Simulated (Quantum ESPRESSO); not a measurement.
# Angle-resolved view of monolayer T-CdBr2, strain -3 %, part 3 of 3

Aim: the bands that angle-resolved photoemission would see on monolayer T-CdBr2, strain -3 %, and the vacuum level. Spin–orbit coupling is left out of the bands unless a step names it.

Quantum ESPRESSO 7.5; DFT, PBEsol, plane waves, ultrasoft GBRV pseudopotentials, scalar-relativistic.

So far, gap on the k-mesh (eV): step 2 (relaxing the atoms) 3.31.

**5. Bands by layer**

The bands are solved at chosen points on the fixed potential, and their plane-wave coefficients give each state's share by layer.

Contents of bands.in:

```
&control
  calculation = 'bands'
  prefix = 'pes'
  outdir = './tmp'
  pseudo_dir = './pp'
  verbosity = 'high'
/
&system
  ibrav = 0
  nat = 3
  ntyp = 2
  ecutwfc = 40.0
  ecutrho = 200.0
  occupations = 'smearing'
  nbnd = 21
  smearing = 'fd'
  degauss = 0.00147
/
&electrons
  conv_thr = 1.8e-08
  mixing_beta = 0.3
  electron_maxstep = 120
  mixing_mode = 'local-TF'
  diago_full_acc = .true.
/
ATOMIC_SPECIES
Br 79.9040 br_pbesol_v1.4.uspp.F.UPF
Cd 112.4140 cd_pbesol_v1.uspp.F.UPF
CELL_PARAMETERS angstrom
 3.831500170 0.000000000 0.000000000
 -1.915750080 3.318174930 0.000000000
 0.000000000 0.000000000 18.111666050
ATOMIC_POSITIONS crystal
Br 0.333333330 0.666666670 0.589633400
Cd 0.666666670 0.333333330 0.500000000
Br 0.000000000 0.000000000 0.410366600
K_POINTS crystal
48
 0.33333333 0.33333333 0.00000000 1
 0.31666667 0.31666667 0.00000000 1
 0.30000000 0.30000000 0.00000000 1
 0.28333333 0.28333333 0.00000000 1
 0.26666667 0.26666667 0.00000000 1
 0.25000000 0.25000000 0.00000000 1
 ! [... 40 more points ...]
 0.36666667 0.26666667 0.00000000 1
 0.35000000 0.30000000 0.00000000 1
```

Started as:

```
> OMP_NUM_THREADS=1 mpirun -n 4 pw.x -nk 4 -in bands.in > bands.out
```

Output:

```text
[banner, memory and clock lines left out]
Program PWSCF v.7.5 starts

          URL

     Atomic positions and unit cell read from directory:
     ./tmp/pes.save/

     Message from routine setup:
     using ibrav=0 with symmetry is DISCOURAGED, use correct ibrav instead

     G-vector sticks info

     bravais-lattice index     =            0
     lattice parameter (alat)  =       7.2405  a.u.
     unit-cell volume          =    1553.9002 (a.u.)^3
     number of atoms/cell      =            3
     number of atomic types    =            2
     number of electrons       =        26.00
     number of Kohn-Sham states=           21
     kinetic-energy cutoff     =      40.0000  Ry
     charge density cutoff     =     200.0000  Ry
     Exchange-correlation= SLA  PW   PSX  PSC
                           (   1   4  10   8   0   0   0)

     celldm(1)=   7.240486  celldm(2)=   0.000000  celldm(3)=   0.000000
     celldm(4)=   0.000000  celldm(5)=   0.000000  celldm(6)=   0.000000

     crystal axes: (cart. coord. in units of alat)
               a(1) = (   1.000000   0.000000   0.000000 )
               a(2) = (  -0.500000   0.866025   0.000000 )
               a(3) = (   0.000000   0.000000   4.727043 )

     reciprocal axes: (cart. coord. in units 2 pi/alat)
               b(1) = (  1.000000  0.577351 -0.000000 )
               b(2) = (  0.000000  1.154701  0.000000 )
               b(3) = (  0.000000 -0.000000  0.211549 )

     PseudoPot. # 1 for Br read from file:
     ./pp/br_pbesol_v1.4.uspp.F.UPF
     Pseudo is Ultrasoft + core correction, Zval =  7.0
     Generated by new atomic code, or converted to UPF format
     Using radial grid of  879 points,  6 beta functions with:
                l(1) =   0
                l(2) =   0
                l(3) =   1
                l(4) =   1
                l(5) =   2
                l(6) =   2
     Q(r) pseudized with  8 coefficients,  rinner =    1.200   1.200   1.200
                                                       1.200   1.200

     PseudoPot. # 2 for Cd read from file:
     ./pp/cd_pbesol_v1.uspp.F.UPF
     Pseudo is Ultrasoft + core correction, Zval = 12.0
     Generated by new atomic code, or converted to UPF format
     Using radial grid of  889 points,  6 beta functions with:
                l(1) =   0
                l(2) =   0
                l(3) =   1
                l(4) =   1
                l(5) =   2
                l(6) =   2
     Q(r) pseudized with  6 coefficients,  rinner =    1.000   1.000   1.000
                                                       1.000   1.000

     atomic species   valence    mass     pseudopotential
     Br                7.00    79.90400     Br( 1.00)
     Cd               12.00   112.41400     Cd( 1.00)

     12 Sym. Ops., with inversion, found ( 6 have fractional translation)

                                    s                        frac. trans.

      isym =  1     identity

 cryst.   s( 1) = (     1          0          0      )
                  (     0          1          0      )
                  (     0          0          1      )

 cart.    s( 1) = (  1.0000000 -0.0000000  0.0000000 )
                  (  0.0000000  1.0000000  0.0000000 )
                  (  0.0000000  0.0000000  1.0000000 )

      isym =  2     180 deg rotation - cart. axis [1,0,0]

 cryst.   s( 2) = (     1          0          0      )    f =( -0.3333333 )
                  (    -1         -1          0      )       (  0.3333333 )
                  (     0          0         -1      )       (  0.0000000 )

 cart.    s( 2) = (  1.0000000 -0.0000000  0.0000000 )    f =( -0.5000000 )
                  (  0.0000000 -1.0000000  0.0000000 )       (  0.2886750 )
                  (  0.0000000  0.0000000 -1.0000000 )       (  0.0000000 )

      isym =  3     120 deg rotation - cryst. axis [0,0,1]

 cryst.   s( 3) = (     0          1          0      )
                  (    -1         -1          0      )
                  (     0          0          1      )

 cart.    s( 3) = ( -0.5000000 -0.8660258  0.0000000 )
                  (  0.8660250 -0.5000000  0.0000000 )
                  (  0.0000000  0.0000000  1.0000000 )

      isym =  4     120 deg rotation - cryst. axis [0,0,-1]

 cryst.   s( 4) = (    -1         -1          0      )
                  (     1          0          0      )
                  (     0          0          1      )

 cart.    s( 4) = ( -0.5000000  0.8660258  0.0000000 )
[...]
isym =  5     180 deg rotation - cryst. axis [0,1,0]

 cryst.   s( 5) = (    -1         -1          0      )    f =( -0.3333333 )
                  (     0          1          0      )       (  0.3333333 )
                  (     0          0         -1      )       (  0.0000000 )

 cart.    s( 5) = ( -0.5000000 -0.8660258  0.0000000 )    f =( -0.5000000 )
                  ( -0.8660250  0.5000000  0.0000000 )       (  0.2886750 )
                  (  0.0000000  0.0000000 -1.0000000 )       (  0.0000000 )

      isym =  6     180 deg rotation - cryst. axis [1,1,0]

 cryst.   s( 6) = (     0          1          0      )    f =( -0.3333333 )
                  (     1          0          0      )       (  0.3333333 )
                  (     0          0         -1      )       (  0.0000000 )

 cart.    s( 6) = ( -0.5000000  0.8660258  0.0000000 )    f =( -0.5000000 )
[...]
cart. coord. in units 2pi/alat
        k(    1) = (   0.3333333   0.5773505   0.0000000), wk =   0.0416667
        k(    2) = (   0.3166667   0.5484830   0.0000000), wk =   0.0416667
        k(    3) = (   0.3000000   0.5196155   0.0000000), wk =   0.0416667
        k(    4) = (   0.2833333   0.4907480   0.0000000), wk =   0.0416667
        k(    5) = (   0.2666667   0.4618804   0.0000000), wk =   0.0416667
        k(    6) = (   0.2500000   0.4330129   0.0000000), wk =   0.0416667
        k(    7) = (   0.2333333   0.4041454   0.0000000), wk =   0.0416667
        k(    8) = (   0.2166667   0.3752779   0.0000000), wk =   0.0416667
        k(    9) = (   0.2000000   0.3464103   0.0000000), wk =   0.0416667
        k(   10) = (   0.1833333   0.3175428   0.0000000), wk =   0.0416667
[...]
cryst. coord.
[...]
k(   44) = (   0.4166667   0.1666667   0.0000000), wk =   0.0416667
        k(   45) = (   0.4000000   0.2000000   0.0000000), wk =   0.0416667
        k(   46) = (   0.3833333   0.2333333   0.0000000), wk =   0.0416667
        k(   47) = (   0.3666667   0.2666667   0.0000000), wk =   0.0416667
        k(   48) = (   0.3500000   0.3000000   0.0000000), wk =   0.0416667

     Dense  grid:    74183 G-vectors     FFT dimensions: (  36,  36, 160)

     Smooth grid:    53291 G-vectors     FFT dimensions: (  30,  30, 144)

     Dynamical RAM for                 wfc:       2.13 MB

     Dynamical RAM for     wfc (w. buffer):       2.13 MB

     Dynamical RAM for           str. fact:       2.26 MB

     Dynamical RAM for           local pot:       0.00 MB

     Dynamical RAM for          nlocal pot:       5.47 MB

     Dynamical RAM for                qrad:       2.27 MB

     Dynamical RAM for          rho,v,vnew:       8.14 MB

     Dynamical RAM for           G-vectors:       4.65 MB

     Dynamical RAM for          h,s,v(r/c):       0.08 MB

     Dynamical RAM for          <psi|beta>:       0.02 MB

     Dynamical RAM for                 psi:       4.25 MB

     Dynamical RAM for                hpsi:       4.25 MB

     Dynamical RAM for                spsi:       4.25 MB

     Dynamical RAM for      wfcinit/wfcrot:       4.26 MB

     Dynamical RAM for           addusdens:      54.05 MB

     The potential is recalculated from file :
     ./tmp/pes.save/charge-density

     negative rho (up, down):  2.091E-02 0.000E+00
     Starting wfcs are   17 randomized atomic wfcs +    4 random wfcs

     Band Structure Calculation
     Davidson diagonalization with overlap

     Computing kpt #:     1  of    12 on this pool

     Computing kpt #:     2  of    12 on this pool

     Computing kpt #:     3  of    12 on this pool

     Computing kpt #:     4  of    12 on this pool

     Computing kpt #:     5  of    12 on this pool
     c_bands:  1 eigenvalues not converged

     Computing kpt #:     6  of    12 on this pool
     c_bands:  1 eigenvalues not converged

     Computing kpt #:     7  of    12 on this pool

     Computing kpt #:     8  of    12 on this pool

     Computing kpt #:     9  of    12 on this pool

     Computing kpt #:    10  of    12 on this pool

     Computing kpt #:    11  of    12 on this pool

     Computing kpt #:    12  of    12 on this pool

     ethr =  6.92E-11,  avg # of iterations = 91.7

     End of band structure calculation

          k = 0.3333 0.5774 0.0000 (  6615 PWs)   bands (ev):

   -16.4439 -16.4439  -9.9124  -9.9124  -9.7786  -9.7786  -9.7410  -6.7077
    -5.5298  -5.5298  -5.3343  -3.7340  -3.7340   1.2695   3.9758   3.9758
     6.3204   6.4880   6.6889   6.8449   6.8449

          k = 0.3167 0.5485 0.0000 (  6629 PWs)   bands (ev):

   -16.4475 -16.4437  -9.9285  -9.9016  -9.7891  -9.7722  -9.7339  -6.7120
    -5.5677  -5.5338  -5.2620  -3.7853  -3.6803   1.2664   3.9525   3.9962
     6.2462   6.4467   6.6938   6.7878   6.9063

          k = 0.3000 0.5196 0.0000 (  6633 PWs)   bands (ev):

   -16.4571 -16.4454  -9.9475  -9.8967  -9.7951  -9.7742  -9.7193  -6.7222
    -5.6376  -5.5034  -5.1307  -3.8358  -3.6251   1.2619   3.9443   3.9952
     6.1039   6.3254   6.6948   6.6952   6.9542

          k = 0.2833 0.4907 0.0000 (  6633 PWs)   bands (ev):

   -16.4733 -16.4491  -9.9665  -9.8979  -9.7975  -9.7789  -9.7056  -6.7337
    -5.6874  -5.4464  -4.9882  -3.8805  -3.5740   1.2622   3.9418   3.9832
     5.9537   6.1301   6.6192   6.6418   6.9350

          k = 0.2667 0.4619 0.0000 (  6631 PWs)   bands (ev):

   -16.4964 -16.4549  -9.9837  -9.9036  -9.7987  -9.7848  -9.6959  -6.7421
    -5.7056  -5.3716  -4.8442  -3.9135  -3.5313   1.2708   3.9359   3.9703
     5.8125   5.8966   6.5034   6.5468   6.8231

          k = 0.2500 0.4330 0.0000 (  6637 PWs)   bands (ev):

[...]
5.6575   5.6827   6.3057   6.4124   6.6311

          k = 0.2333 0.4041 0.0000 (  6625 PWs)   bands (ev):

[...]
5.4289   5.5570   6.0865   6.2162   6.4209

          k = 0.2167 0.3753 0.0000 (  6629 PWs)   bands (ev):

[...]
5.2167   5.4174   5.8722   6.0187   6.2429

          k = 0.2000 0.3464 0.0000 (  6641 PWs)   bands (ev):

[...]
5.0201   5.2422   5.6810   5.8467   6.1337

          k = 0.1833 0.3175 0.0000 (  6635 PWs)   bands (ev):

[...]
4.8360   5.0264   5.5274   5.7058   6.1066

[...]
k = 0.4167 0.4330 0.0000 (  6644 PWs)   bands (ev):

[...]
5.1779   5.5252   6.6757   6.7450   7.0603

          k = 0.4000 0.4619 0.0000 (  6638 PWs)   bands (ev):

[...]
5.4280   5.7649   6.7070   6.7831   7.0800

          k = 0.3833 0.4907 0.0000 (  6632 PWs)   bands (ev):

[...]
-5.8414  -5.2944  -5.0445  -3.8011  -3.6069   1.1936   3.7267   4.2209
     5.7071   6.0276   6.7148   6.8101   7.0747

          k = 0.3667 0.5196 0.0000 (  6646 PWs)   bands (ev):

   -16.4508 -16.4484  -9.9451  -9.9042  -9.8116  -9.7471  -9.7220  -6.7266
    -5.7259  -5.4073  -5.1553  -3.8044  -3.6426   1.2405   3.8433   4.1037
     5.9877   6.2702   6.7043   6.8274   7.0040

          k = 0.3500 0.5485 0.0000 (  6631 PWs)   bands (ev):

   -16.4455 -16.4453  -9.9277  -9.9031  -9.7949  -9.7642  -9.7352  -6.7126
    -5.6092  -5.4875  -5.2689  -3.7784  -3.6855   1.2636   3.9261   4.0235
     6.2222   6.4359   6.6919   6.8437   6.8907

     XML data file, pseudopotentials, collected wavefunctions

                                        0.00s GPU  (    1193 calls)
```

Elapsed: 73 s, on 4 MPI ranks of Intel Xeon at 2.70GHz, shared host; 4.8 min of CPU time.

A(k,E), total over k along the path and E. Zero: valence-band maximum.

Values in eV⁻¹, 12 rows by 16 columns, each cell a mean:
```
0.05 0.06 0.06 0.07 0.08 0.60 0.92 0.89 0.23 0.13 0.32 0.67 0.74 0.21 0.05 0.05
0.85 0.85 0.88 0.86 0.89 0.33 0.09 0.13 0.71 0.87 0.85 0.48 0.15 0.51 0.85 0.85
0.04 0.04 0.04 0.04 0.07 0.63 0.89 0.84 0.22 0.05 0.08 0.47 0.77 0.43 0.07 0.04
0.02 0.02 0.02 0.02 0.03 0.04 0.05 0.04 0.03 0.02 0.02 0.03 0.03 0.03 0.02 0.02
0.03 0.03 0.03 0.04 0.05 0.06 0.08 0.07 0.05 0.04 0.04 0.04 0.04 0.04 0.03 0.03
0.14 0.20 0.28 0.35 1.00 1.70 2.06 1.84 1.08 0.92 0.92 0.94 0.91 0.54 0.19 0.13
1.75 1.69 2.13 2.43 2.86 2.79 2.37 2.62 3.21 2.42 1.85 1.58 1.35 1.47 1.72 1.74
1.43 1.76 1.75 1.81 0.78 0.16 0.15 0.15 0.37 1.28 1.32 1.26 1.42 1.72 1.79 1.57
1.47 1.14 0.69 0.26 0.29 0.29 0.28 0.28 0.29 0.27 0.71 0.97 0.94 0.96 1.06 1.32
0.82 0.83 0.81 0.79 0.67 0.65 0.66 0.66 0.65 0.75 0.82 0.90 0.91 0.90 0.89 0.82
0.07 0.07 0.06 0.05 0.05 0.04 0.04 0.04 0.04 0.05 0.06 0.06 0.07 0.07 0.06 0.07
0.71 0.76 0.63 0.50 0.40 0.36 0.37 0.36 0.36 0.47 0.66 1.11 1.41 1.27 0.87 0.72
```
Columns: k along the path (Å⁻¹) from 0 to 2.59; rows upwards: E (eV) from -6.61 to 5.80.

A(k,E), top over k along the path and E. Zero: valence-band maximum.

Ten even steps from '0' (0.00 eV⁻¹) to '9' (1.40 eV⁻¹), each cell a mean:
```
000000000022123100001222100000
000000000001110000000000000000
222222221000000001100000000122
000000001210001210012211122100
000000000012221000000001000000
000000000000000000000000000000
000000000000000000000000000000
000000000000000000000000000000
000000000000000000000000000000
000000000001110000000000000000
000011125689997544444444410000
666567765687778976443333467666
001244359743334666544333200000
023323661000000013333344566410
975554100000000000231000001379
112210000000000000002321123321
222222222222222222222223222222
000000000000000000000111111000
000000000000000000000000000000
000000000000000000000000000000
000000000000000000000000000000
000000000000000000000000000000
```
Columns: k along the path (Å⁻¹) from 0 to 2.59; rows upwards: E (eV) from -6.61 to 5.80.

A(k,E), middle over k along the path and E. Zero: valence-band maximum.

Ten even steps from '_' (0.00 eV⁻¹) to '@' (1.66 eV⁻¹), each cell a mean:
```
________________________________________..........__________
____________________________________________________________
::::::::::::::....________________....________________..::::
__________________....________....____..::::......::::..____
______________________......________________________________
____________________________________________________________
____________________________________________________________
____________________________________________________________
____________________________________________________________
____________________________________________________________
____________________________________________________________
......______________________________________________........
________________....________________________________________
__________......__________________________..............____
::::......____________________________________________....::
____________________________________________________________
............................................................
____________________________________________........________
____________________________________________________________
____________________________________________________________
____________________________________________________________
==========----::::::::::::::::::::::--==++##@@@@@@%%**++====
```
Columns: k along the path (Å⁻¹) from 0 to 2.59; rows upwards: E (eV) from -6.61 to 5.80.

Peaks of A(k,E) at the labelled points: for each region the eleven nearest the zero at most, each over 6 % of that point's highest, and the highest may be left out; weight and spread sum the levels within three half widths or 0.3 eV, so near peaks share levels. Peaks of the spectral function, the first 40 of 54 rows:

```tsv
point	weight on	E (eV)	A (1/eV)	weight near the peak	rms spread of levels (eV)
K	total	-3.71	4.014	1	0
K	total	-2.53	8.51	3	0.092
K	total	-2.33	5.169	3	0.092
K	total	-0.73	7.99	2	0
K	total	4.27	3.978	1	0
K	top	-3.71	1.018	0.253	0
K	top	-2.53	2.594	0.978	0.095
K	top	-2.33	1.858	0.978	0.095
K	top	-0.73	2.642	0.662	0
K	top	4.27	0.948	0.238	0
K	middle	-3.71	0.802	0.2	0
K	middle	-2.53	1.13	0.297	0.045
K	middle	-0.73	0.63	0.157	0
K	middle	4.27	1.128	0.284	0
Γ	total	-3.61	3.968	1	0
Γ	total	-1.25	4.094	1	0
Γ	total	-0.49	8.182	2	0
Γ	total	0.01	8.1	2	0
Γ	total	3.31	3.999	1	0
Γ	total	5.27	3.971	1	0
Γ	top	-3.61	0.939	0.236	0
Γ	top	-1.25	1.252	0.304	0
Γ	top	-0.49	3.122	0.764	0
Γ	top	0.01	3.182	0.787	0
Γ	top	3.31	0.985	0.246	0
Γ	top	5.27	1.207	0.305	0
Γ	middle	-3.61	0.82	0.207	0
Γ	middle	-1.25	0.273	0.067	0
Γ	middle	-0.49	0.215	0.051	0
Γ	middle	0.01	0.306	0.076	0
Γ	middle	3.31	0.722	0.181	0
Γ	middle	5.27	0.286	0.072	0
M	total	-3.85	4.03	1	0
M	total	-3.27	4.076	1	0
M	total	-1.85	4.176	1	0
M	total	-1.47	4.199	1	0
M	total	-0.55	4.301	2	0.146
M	total	-0.25	4.267	2	0.146
M	total	3.63	3.967	1	0
M	total	5.77	3.948	1	0
```

States with weight above 0.08 nearest the zero at K of the zone, within the window kept, -6.9 to 5.9 eV (levels that the program groups as degenerate share a row):

```tsv
E (eV)	weight, total	weight, top	weight, middle
-6.91	2.00	0.09	0.99
-6.78	2.00	0.06	1.66
-6.74	1.00	0.04	0.43
-3.71	1.00	0.25	0.20
-2.53	2.00	0.60	0.28
-2.33	1.00	0.38	0.02
-0.73	2.00	0.66	0.16
4.27	1.00	0.24	0.28
```

States with weight above 0.08 nearest the zero at Γ of the zone, within the window kept, -6.9 to 5.9 eV (levels that the program groups as degenerate share a row):

```tsv
E (eV)	weight, total	weight, top	weight, middle
-6.77	2.00	0.02	1.29
-3.62	1.00	0.24	0.21
-1.25	1.00	0.30	0.07
-0.49	2.00	0.76	0.05
0.00	2.00	0.79	0.08
3.31	1.00	0.25	0.18
5.26	1.00	0.30	0.07
```

States with weight above 0.08 nearest the zero at M of the zone, within the window kept, -6.9 to 5.9 eV (levels that the program groups as degenerate share a row):

```tsv
E (eV)	weight, total	weight, top	weight, middle
-6.64	1.00	0.00	0.85
-6.62	1.00	0.05	0.55
-3.86	1.00	0.26	0.20
-3.27	1.00	0.32	0.10
-1.86	1.00	0.30	0.13
-1.48	1.00	0.34	0.07
-0.55	1.00	0.30	0.09
-0.26	1.00	0.40	0.03
3.62	1.00	0.23	0.27
5.76	1.00	0.25	0.21
```

**6. What came out**

| Item | Value |
| --- | --- |
| ionisation potential | 6.93 eV |
| electron affinity (Kohn–Sham) | 3.63 eV |

The valence top of monolayer T-CdBr2, strain -3 % lies 6.93 eV below the vacuum and the lowest empty level 3.63 eV. The gap on the path is direct at Γ. The strain counts from the parent's lattice, not from this functional's own. Spin–orbit coupling is left out, which matters for the heavy atoms here. The affinity uses the Kohn–Sham gap, which is too small, so the true affinity is lower and the true ionisation potential usually higher.

[Logs are printed without paths, hosts, clocks, repeated set-up lines and the standing remarks that a program may print on its own settings, such as how far it seeks lower states.]

[Hosts, paths, dates, database ids (printed as entryN), source tags and the programs' standing remarks are cut or masked in the printed files.]

[Maps of the electrostatic potential energy from the unnamed code leave out the sawtooth potential of an applied field or a dipole correction, so their vacuum need not be flat; work functions include it.]
